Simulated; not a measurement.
## Screening in GaS (P6_3/mmc)

Aim: the electronic dielectric constant of GaS (P6_3/mmc) by perturbation theory, a sum over states and the RPA step of G0W0.

Method: linear response on PBE, plane waves, PAW.

### 1. Set-up

Symmetry: P6_3/mmc, No. 194, hexagonal system. The conventional cell has a = 3.585 Å, b = 3.585 Å, c = 15.500 Å, α = 90.00°, β = 90.00°, γ = 120.00°. Nearest to Ga lie 3 S at 2.34 Å and 1 Ga at 2.48 Å. Nearest to S lie 3 Ga at 2.34 Å. Farther neighbours and most contacts between anions are not listed.

The cell and positions come from the Crystallography Open Database and are kept as given unless a step says otherwise. The default PAW set here is soft_2. Its files were made with PBE.

### 2. Response to a homogeneous field

ε∞ sets how strongly the crystal screens. Perturbation theory gives it with local fields and without a sum over empty bands.

This step: dielectric response by perturbation theory, PBE, plane waves, PAW.

The input, input.yaml:

```yaml
crystal:
  lattice:
    - [3.585, 0.0, 0.0]
    - [-1.7925, 3.1047010726, 0.0]
    - [0.0, 0.0, 15.5]
  atoms:
    - { symbol: Ga, position: [0.3333333333, 0.6666666667, 0.17] }
    - { symbol: Ga, position: [0.6666666667, 0.3333333333, 0.67] }
    - { symbol: Ga, position: [0.3333333333, 0.6666666667, 0.33] }
    - { symbol: Ga, position: [0.6666666667, 0.3333333333, 0.83] }
    - { symbol: S, position: [0.3333333333, 0.6666666667, 0.6] }
    - { symbol: S, position: [0.6666666667, 0.3333333333, 0.1] }
    - { symbol: S, position: [0.3333333333, 0.6666666667, 0.9] }
    - { symbol: S, position: [0.6666666667, 0.3333333333, 0.4] }
kpoints:
  mp_grid: { grid: [6, 6, 2] }
hamiltonian:
  xc: pbe
scf:
  occupations: { method: fixed }
dielectric: {}
```

The run is started by

```
$ dft run input.yaml --threads 3 --pin off --max-ram 64512MiB --backend cuda --events-out ev --progress --plain --runs-dir out --devices 1 --max-vram 24GiB  # rebuilt from the run's record
```

Numbers of over 12 decimals in the logs are rounded to 6 here.

The program printed:

```text
GPUs: using 1 of 1 available (devices: 1).
Engine: dft, x86_64-unknown-linux-gnu
Pseudopotentials: kind: paw
Pseudopotential: Ga, paw, valence charge 13, recommended cutoff 420 eV (normal), Ga.paw
Pseudopotential: S, paw, valence charge 6, recommended cutoff 420 eV (normal), S.paw
Functional definition: PBE
  parameter kappa = 0.804
  parameter beta = 0.066725
  exchange = pbe_x(kappa = kappa, mu = beta*pi^2/3)
  correlation = pbe_c(beta = beta)
device memory: the entry about to start is reckoned to put 2.4 GiB on a device that reports 71.3 GiB free (of which the cap on the GPU budget leaves the run 24.0 GiB)
GPU FFT provider: cuFFT
GPU libraries: cuBLAS 13.8.2, cuFFT 12.4.0, cuSOLVER 12.3.4
Crystal: 8 atoms, lattice volume = 172.520 Å³
Basis set: ecut = 420 eV, 3333 PW (Γ), exchange–correlation on 48×48×216 points (8 copies of the dense FFT grid, shifted against one another)
Bands: 46, of which v1, the nominal top of the filled ones, is band 38 counted from 1 (37 counted from 0)
Symmetry: 24 space group operations
k-points: 26 of 72 (irreducible under 2 space group operations, time reversal used)
Non-local potential: Ga, projectors of the file, l = 0: 2, l = 1: 2, l = 2: 3, l = 3: 1
Non-local potential: S, projectors of the file, l = 0: 2, l = 1: 2, l = 2: 2
PAW form: soft (Blöchl's): semilocal exchange-correlation on the pseudo side does not see the compensation charge
PAW one-centre angular grid: Ga, 590 points (default); XC on 64 Gauss nodes
PAW one-centre angular grid: S, 110 points (default); XC on 64 Gauss nodes
Initial density: superposition of atomic densities (neutral atoms: chi_scale 0, normalization atom), corrected by the library's trained network
Initial wavefunctions: pseudopotential atomic-orbital guess
GPU buffer pool allocated for 62208 grid points (all kernels)
GPU transforms: local potential and band sums: pruned to the plane-wave sphere, on 24×24×108
Functional: x = pbe(κ = 0.804, μ = 0.219515), c = pbe(β = 0.066725)
SCF iter   1: F=—  HF=-18745.454464 eV  |F-HF|=—  |Δ(HF+E_count)|=         —  Δρ=1.20e-3  dr2=2.07e-3  ethr=1.77e-3  ⟨swp⟩=4.0  Hψ=3863  notcnv=0  defer=128
preconditioner: auto → Resta (q_TF=auto, 2.380 Å⁻¹)  ε∞=4.0  [insulator: Δε(μ)=1.568 eV  Ē_g=14.161 eV  n_scr=52 (ndim 8)  ℏωp=24.6 eV  f_vac=0.035  ε∞_Penn≈4.0]
SCF iter   2: F=—  HF=-18745.454653 eV  |F-HF|=—  |Δ(HF+E_count)|=   1.90e-4  Δρ=6.25e-4  dr2=4.79e-4  ethr=2.73e-6  ⟨swp⟩=2.1  Hψ=2446  notcnv=0  defer=156
SCF iter   3: F=—  HF=-18745.455137 eV  |F-HF|=—  |Δ(HF+E_count)|=   4.84e-4  Δρ=1.94e-4  dr2=4.52e-5  ethr=6.30e-7  ⟨swp⟩=2.0  Hψ=2130  notcnv=0  defer=154
SCF iter   4: F=—  HF=-18745.455054 eV  |F-HF|=—  |Δ(HF+E_count)|=   8.32e-5  Δρ=7.07e-5  dr2=6.73e-6  ethr=5.95e-8  ⟨swp⟩=2.0  Hψ=2080  notcnv=0  defer=104
SCF iter   5: F=—  HF=-18745.455264 eV  |F-HF|=—  |Δ(HF+E_count)|=   2.10e-4  Δρ=2.29e-5  dr2=1.12e-6  ethr=8.86e-9  ⟨swp⟩=2.0  Hψ=1995  notcnv=0  defer=104
SCF iter   6: F=—  HF=-18745.455266 eV  |F-HF|=—  |Δ(HF+E_count)|=   1.80e-6  Δρ=6.29e-6  dr2=9.20e-8  ethr=1.47e-9  ⟨swp⟩=2.0  Hψ=1524  notcnv=0  defer=104
SCF iter   7: F=—  HF=-18745.455266 eV  |F-HF|=—  |Δ(HF+E_count)|=   1.55e-7  Δρ=1.64e-6  dr2=9.80e-9  ethr=1.21e-10  ⟨swp⟩=2.0  Hψ=1560  notcnv=0  defer=104
SCF iter   8: F=—  HF=-18745.455266 eV  |F-HF|=—  |Δ(HF+E_count)|=   5.00e-9  Δρ=3.94e-7  dr2=2.86e-10  ethr=1.29e-11  ⟨swp⟩=3.0  Hψ=2075  notcnv=0  defer=104
SCF iter   9: F=-18745.455266 eV  HF=-18745.455266 eV  |F-HF|=4.37e-11  |Δ(HF+E_count)|=  4.18e-10  Δρ=8.75e-8  dr2=2.05e-11  ethr=1.00e-12  ⟨swp⟩=10.4  Hψ=4487  notcnv=0
SCF 1 converged in 9 iterations: F = -18745.455266 eV  dr2 = 2.05e-11
  greatest PAW one-centre occupation: 0.995 electrons in one spin orbital (limit 2), on the Ga atom at site 1 (counted from 0), in its partial waves of l = 2
the response reads at least the filled bands of the reference SCF and the lowest empty band at each k-point, and that SCF's band table does not vouch for those bands. The notice of the band table in this run's record says why
device memory: the entry about to start is reckoned to put 0.1 GiB (of the 0.2 GiB reckoned in all, the device holds 0.1 GiB already) on a device that reports 71.2 GiB free (of which the cap on the GPU budget leaves the run 23.9 GiB)
device memory: the entry about to start is reckoned to put 2.0 GiB (of the 2.1 GiB reckoned in all, the device holds 0.1 GiB already) on a device that reports 71.2 GiB free (of which the cap on the GPU budget leaves the run 23.9 GiB)
DFPT response loops at Γ: preconditioner auto → Resta (q_TF=auto, 2.380 Å⁻¹)  ε∞=6.2 (no band partly filled); β = 1.00, the filter's whole step (`scf.mixing.beta` (0.50) is not read by the response loops at its default; to damp them type it under 1.00, their step now; it binds the ground state too); Broyden in place of MSR1
── the response to a field inside a basis, on 14×14×4 k-points: an SCF that follows is theirs, and a resumed run solves both again ──
device memory: the entry about to start is reckoned to put 0.8 GiB on a device that reports 70.8 GiB free (of which the cap on the GPU budget leaves the run 23.9 GiB)
GPU FFT provider: cuFFT
GPU libraries: cuBLAS 13.8.2, cuFFT 12.4.0, cuSOLVER 12.3.4
Bands: 39, of which v1, the nominal top of the filled ones, is band 38 counted from 1 (37 counted from 0)
k-points: 112 of 784 (irreducible under 8 space group operations)
Initial density: handed on by an earlier stage of this run
Initial wavefunctions: pseudopotential atomic-orbital guess (no wavefunctions were taken with the density)
GPU buffer pool allocated for 62208 grid points (all kernels)
GPU transforms: band sums: pruned to the plane-wave sphere, on 24×24×108
Eigensolver: Dense (112 Hₖ)
SCF iter   1: F=—  HF=-18745.158775 eV  |F-HF|=—  |Δ(HF+E_count)|=         —  Δρ=5.75e-4  dr2=2.51e-4  ethr=1.00e-1
preconditioner: auto → Resta (q_TF=auto, 2.380 Å⁻¹)  ε∞=4.7  [insulator: Δε(μ)=1.657 eV  Ē_g=12.825 eV  n_scr=52 (ndim 8)  ℏωp=24.6 eV  f_vac=0.034  ε∞_Penn≈4.7]
SCF iter   2: F=—  HF=-18745.158845 eV  |F-HF|=—  |Δ(HF+E_count)|=   7.02e-5  Δρ=3.14e-4  dr2=7.39e-5  ethr=3.30e-7
SCF iter   3: F=—  HF=-18745.158887 eV  |F-HF|=—  |Δ(HF+E_count)|=   4.17e-5  Δρ=1.12e-4  dr2=1.46e-5  ethr=9.72e-8
SCF iter   4: F=—  HF=-18745.158886 eV  |F-HF|=—  |Δ(HF+E_count)|=   9.51e-7  Δρ=2.15e-5  dr2=9.87e-7  ethr=1.92e-8
SCF iter   5: F=-18745.158887 eV  HF=-18745.158887 eV  |F-HF|=3.94e-8  |Δ(HF+E_count)|=   7.42e-7  Δρ=3.30e-6  dr2=2.80e-8  ethr=1.30e-9
SCF 1 converged in 5 iterations: F = -18745.158887 eV  dr2 = 2.80e-8
  greatest PAW one-centre occupation: 0.994 electrons in one spin orbital (limit 2), on the Ga atom at site 3 (counted from 0), in its partial waves of l = 2
device memory: the entry about to start is reckoned to put 0.1 GiB (of the 0.5 GiB reckoned in all, the device holds 0.4 GiB already) on a device that reports 65.4 GiB free (of which the cap on the GPU budget leaves the run 23.5 GiB)
device memory: the entry about to start is reckoned to put 4.8 GiB on a device that reports 68.5 GiB free (of which the cap on the GPU budget leaves the run 23.8 GiB)
DFPT response loops at Γ: preconditioner auto → Resta (q_TF=auto, 2.380 Å⁻¹)  ε∞=6.0 (no band partly filled); β = 1.00, the filter's whole step (`scf.mixing.beta` (0.50) is not read by the response loops at its default; to damp them type it under 1.00, their step now; it binds the ground state too); Broyden in place of MSR1
SCF converged after 9 iterations
Free energy (F): -18745.455266 eV
Harris-Foulkes:  -18745.455266 eV  (|F-HF|=4.37e-11)
Internal energy: -18745.455266 eV  (E = F + TS)
E sigma→0 (E₀):  -18745.455266 eV
Fermi energy:    6.352165 eV
--- Per-component energies (eV) ---
  E_band       = -315.402816
  E_kinetic    = 888.951303
  E_local      = -9992.035447  (includes V_loc(G=0)·N_el)
  E_nonlocal   = 1815.496464
  E_hartree    = 4610.451805
  E_xc         = -663.677492
  E_vxc        = -580.206122  (∫ρ·V_xc dr)
  E_paw        = -10358.868675  (= ΣΔE_a)
  E_vpaw       = -1668.512046  (= ΣTr[D̂ρ^β])
  E_aug_tail   = -0.000440  (compensation charges beyond the density's cutoff)
  E_ewald      = -5045.772784
  E_smearing   = -0.000000  (= −TS)
  E_closure    = 0.000000  (closes the sum)
  Σ components = -18745.455266   (vs F -18745.455266, Δ=0.00e0)
--- Band table (eV; the first three rows and the last of 26) ---
  k-point 0: bands = [... 34 lower, 4.9022, 4.9270, 4.9270, 6.3522, 7.9957, 8.6947, 9.1915, 9.4005, ... 4 higher]
  k-point 1: bands = [... 34 lower, 4.8969, 4.8969, 5.6258, 5.6258, 8.4362, 8.4362, 9.2779, 9.2779, ... 4 higher]
  k-point 2: bands = [... 34 lower, 4.4526, 4.5881, 5.2770, 6.1373, 9.0820, 9.3545, 9.4472, 9.7249, ... 4 higher]
  k-point 25: bands = [... 34 lower, 3.9227, 3.9227, 4.7221, 4.7221, 8.7450, 8.7450, 9.2024, 9.2024, ... 4 higher]
--- Dielectric response (ions clamped): 3 representative field directions + reference, inside a basis on a mesh of 784 k-points (Σ response iterations 21) ---
  ε∞ (high-frequency dielectric tensor):
        6.978744     0.000000     0.000000
        0.000000     6.978744     0.000000
        0.000000     0.000000     5.540277
  Born effective charges Z* (e; rows j = field, columns β = displacement):
    site 0:
         2.26505    0.00000    0.00000
        -0.00000    2.26505    0.00000
        -0.00000    0.00000    1.00218
    site 1:
         2.26505    0.00000    0.00000
        -0.00000    2.26505    0.00000
        -0.00000   -0.00000    1.00218
    site 2:
         2.26505    0.00000    0.00000
        -0.00000    2.26505   -0.00000
         0.00000   -0.00000    1.00218
    site 3:
         2.26505   -0.00000    0.00000
        -0.00000    2.26505   -0.00000
        -0.00000    0.00000    1.00218
    site 4:
        -2.26505   -0.00000   -0.00000
         0.00000   -2.26505   -0.00000
        -0.00000   -0.00000   -1.00218
    site 5:
        -2.26505    0.00000   -0.00000
        -0.00000   -2.26505   -0.00000
         0.00000    0.00000   -1.00218
    site 6:
        -2.26505   -0.00000    0.00000
        -0.00000   -2.26505    0.00000
        -0.00000    0.00000   -1.00218
    site 7:
        -2.26505    0.00000   -0.00000
         0.00000   -2.26505    0.00000
        -0.00000   -0.00000   -1.00218
  Z* charge neutrality: 1.975e-2 e pre-enforcement
  solved inside a basis spanned on kpoints, on 14×14×4 k-points, its susceptibility summed on 16×16×4: ε∞ is read to err by 4.5e-2, Z* by 2.1e-2 e (field_mesh: kpoints solves on kpoints); Z* is corrected for what the basis lacks
```

Run time: 68 s. Hardware: 1 × NVIDIA H100 80GB HBM3 (shared by 3 runs) with 3 threads of AMD EPYC 7R13 (Zen 3), shared host; peak memory 4.7 GiB.

The column dr2 measures how far the density is from self-consistency, as an energy; F and HF (Harris–Foulkes) agree once it is small.

Numbers from this step:

```
stated error of ε∞ : 0.045
```

One over ε∞ averages 0.16, under the quarter of exact exchange in PBE0, which by this rule of thumb may open the gap too far.

High-frequency dielectric tensor:

```
6.98 0.00 0.00
0.00 6.98 0.00
0.00 0.00 5.54
```

Born effective charge (e), principal values of the symmetric part by kind of site:

```csv
atom,atoms with these values,low,middle,high,mean
Ga1,4,1.00,2.27,2.27,1.84
S5,4,-2.27,-2.27,-1.00,-1.84
```

In full for S5:

```
-2.27  0.00  0.00
 0.00 -2.27  0.00
 0.00  0.00 -1.00
```

### 3. Independent-particle spectrum

The independent-particle spectrum shows where the oscillator strength lies, before excitons and local fields.

This step: independent-particle optics on PBE, plane waves, PAW.

Changes to input.yaml since step 2:

```diff
@@ -15,3 +15,3 @@
 kpoints:
-  mp_grid: { grid: [6, 6, 2] }
+  mp_grid: { grid: [12, 12, 2] }
 hamiltonian:
@@ -20,2 +20,4 @@
   occupations: { method: fixed }
-dielectric: {}
+  n_extra_bands: 118
+output:
+  optics: { e_range: [0, 25], de: 0.1, sigma: 0.2 }
```

The program printed:

```text
[...]
GPUs: using 1 of 1 available (devices: 1).
[...]
GPU FFT provider: cuFFT
GPU libraries: cuBLAS 13.8.2, cuFFT 12.4.0, cuSOLVER 12.3.4
Crystal: 8 atoms, lattice volume = 172.520 Å³
Basis set: ecut = 420 eV, 3333 PW (Γ)
Bands: 156, of which v1, the nominal top of the filled ones, is band 38 counted from 1 (37 counted from 0)
Symmetry: 24 space group operations
[...]
k-points: 38 of 288
[...]
GPU buffer pool allocated for 62208 grid points (all kernels)
[...]
SCF iter   1: F=—  HF=-18745.471204 eV  |F-HF|=—  |Δ(HF+E_count)|=         —  Δρ=1.32e-3  dr2=2.82e-3  ethr=1.77e-3  ⟨swp⟩=4.2  Hψ=20678  notcnv=0  defer=4317
[...]
SCF iter  10: F=-18745.469827 eV  HF=-18745.469827 eV  |F-HF|=3.64e-12  |Δ(HF+E_count)|=  6.55e-11  Δρ=1.36e-8  dr2=3.80e-13  ethr=1.00e-12  ⟨swp⟩=13.7  Hψ=49634  notcnv=0
SCF 1 converged in 10 iterations: F = -18745.469827 eV  dr2 = 3.80e-13
[...]
Optics k sum: 0 of 38 k-points
Optics k sum: 2 of 38 k-points
[...]
Optics k sum: 38 of 38 k-points
[...]
SCF converged after 10 iterations
Free energy (F): -18745.469827 eV
[...]
Internal energy: -18745.469827 eV  (E = F + TS)
E sigma→0 (E₀):  -18745.469827 eV
Fermi energy:    6.350330 eV
[...]
--- Band table (eV; the first three rows and the last of 38) ---
  k-point 0: bands = [... 34 lower, 4.9008, 4.9241, 4.9241, 6.3503, 7.9944, 8.6934, 9.1905, 9.3995, ... 114 higher]
  k-point 1: bands = [... 34 lower, 4.8940, 4.8940, 5.6242, 5.6242, 8.4349, 8.4349, 9.2769, 9.2769, ... 114 higher]
  k-point 2: bands = [... 34 lower, 4.7234, 4.8291, 5.1342, 6.3063, 8.4434, 9.0118, 9.5717, 9.7765, ... 114 higher]
  k-point 37: bands = [... 34 lower, 3.8017, 3.8017, 4.5159, 4.5159, 8.3510, 8.3510, 9.4104, 9.4104, ... 114 higher]
```

Elapsed: 1.9 min, on 1 × NVIDIA H100 80GB HBM3 (shared by 3 runs) with 3 threads; peak memory 3.1 GiB; 4.4 min of CPU time.

Numbers from this step:

* ε∞ without local fields (xx, yy, zz): 7.521, 7.521, 7.641
* electrons in the f-sum (xx, yy, zz): 39.89, 39.89, 39.71
* bands in the explicit sum (the static value is completed to all bands): 156

The sum gives ε∞ = 7.52 and 7.64 without local fields.

Independent particles, no local fields, Gaussian width 0.2 eV. The ε₂ by photon energy; read off at these points:

```csv
photon energy (eV),xx=yy,zz
1.00,0,0
1.50,9.6e-5,0.0769
2.00,0.0106,1.01
2.50,0.0489,1.40
3.00,1.02,2.24
3.50,4.11,10.0
4.00,7.66,14.3
4.50,9.35,9.86
5.00,22.5,6.10
5.50,14.9,6.63
6.00,8.93,7.94
6.50,7.55,7.51
7.00,9.48,8.07
7.20,10.1,7.21
7.50,7.29,7.08
8.00,4.68,4.83
8.50,3.55,2.63
9.00,2.64,2.24
9.50,2.45,2.24
10.00,1.94,3.41
10.50,1.76,2.70
11.00,1.57,2.28
11.50,1.27,2.10
12.00,0.945,1.51
12.50,0.830,1.35
13.00,0.743,1.06
13.50,0.601,1.05
14.00,0.470,0.733
14.50,0.439,0.731
15.00,0.456,0.624
15.50,0.402,0.526
16.00,0.379,0.403
16.50,0.296,0.375
17.00,0.309,0.419
17.50,0.324,0.392
18.00,0.262,0.331
18.50,0.212,0.282
19.00,0.306,0.435
19.50,0.321,0.393
20.00,0.361,0.349
20.50,0.175,0.175
21.00,0.179,0.149
21.50,0.172,0.140
22.00,0.188,0.175
22.50,0.185,0.142
23.00,0.119,0.128
23.50,0.116,0.138
24.00,0.116,0.128
24.50,0.111,0.136
25.00,0.106,0.118
```

(Continued in part 2 of 2.)

[Paths, hosts, dates, memory and timing lines, banners, echoed tables and standing remarks are left out of the program output.]

[Logs are printed without paths, hosts, clocks, repeated set-up lines and the standing remarks that a program may print on its own settings, such as how far it seeks lower states.]

[Runs of the session that timed out or met a known fault of the program may be left out.]

[Cells called generated may have been cut or substituted from an entry of the Crystallography Open Database or the Materials Project.]

[Hosts, paths, dates, database ids (printed as entryN), source tags and the programs' standing remarks are cut or masked in the printed files.]
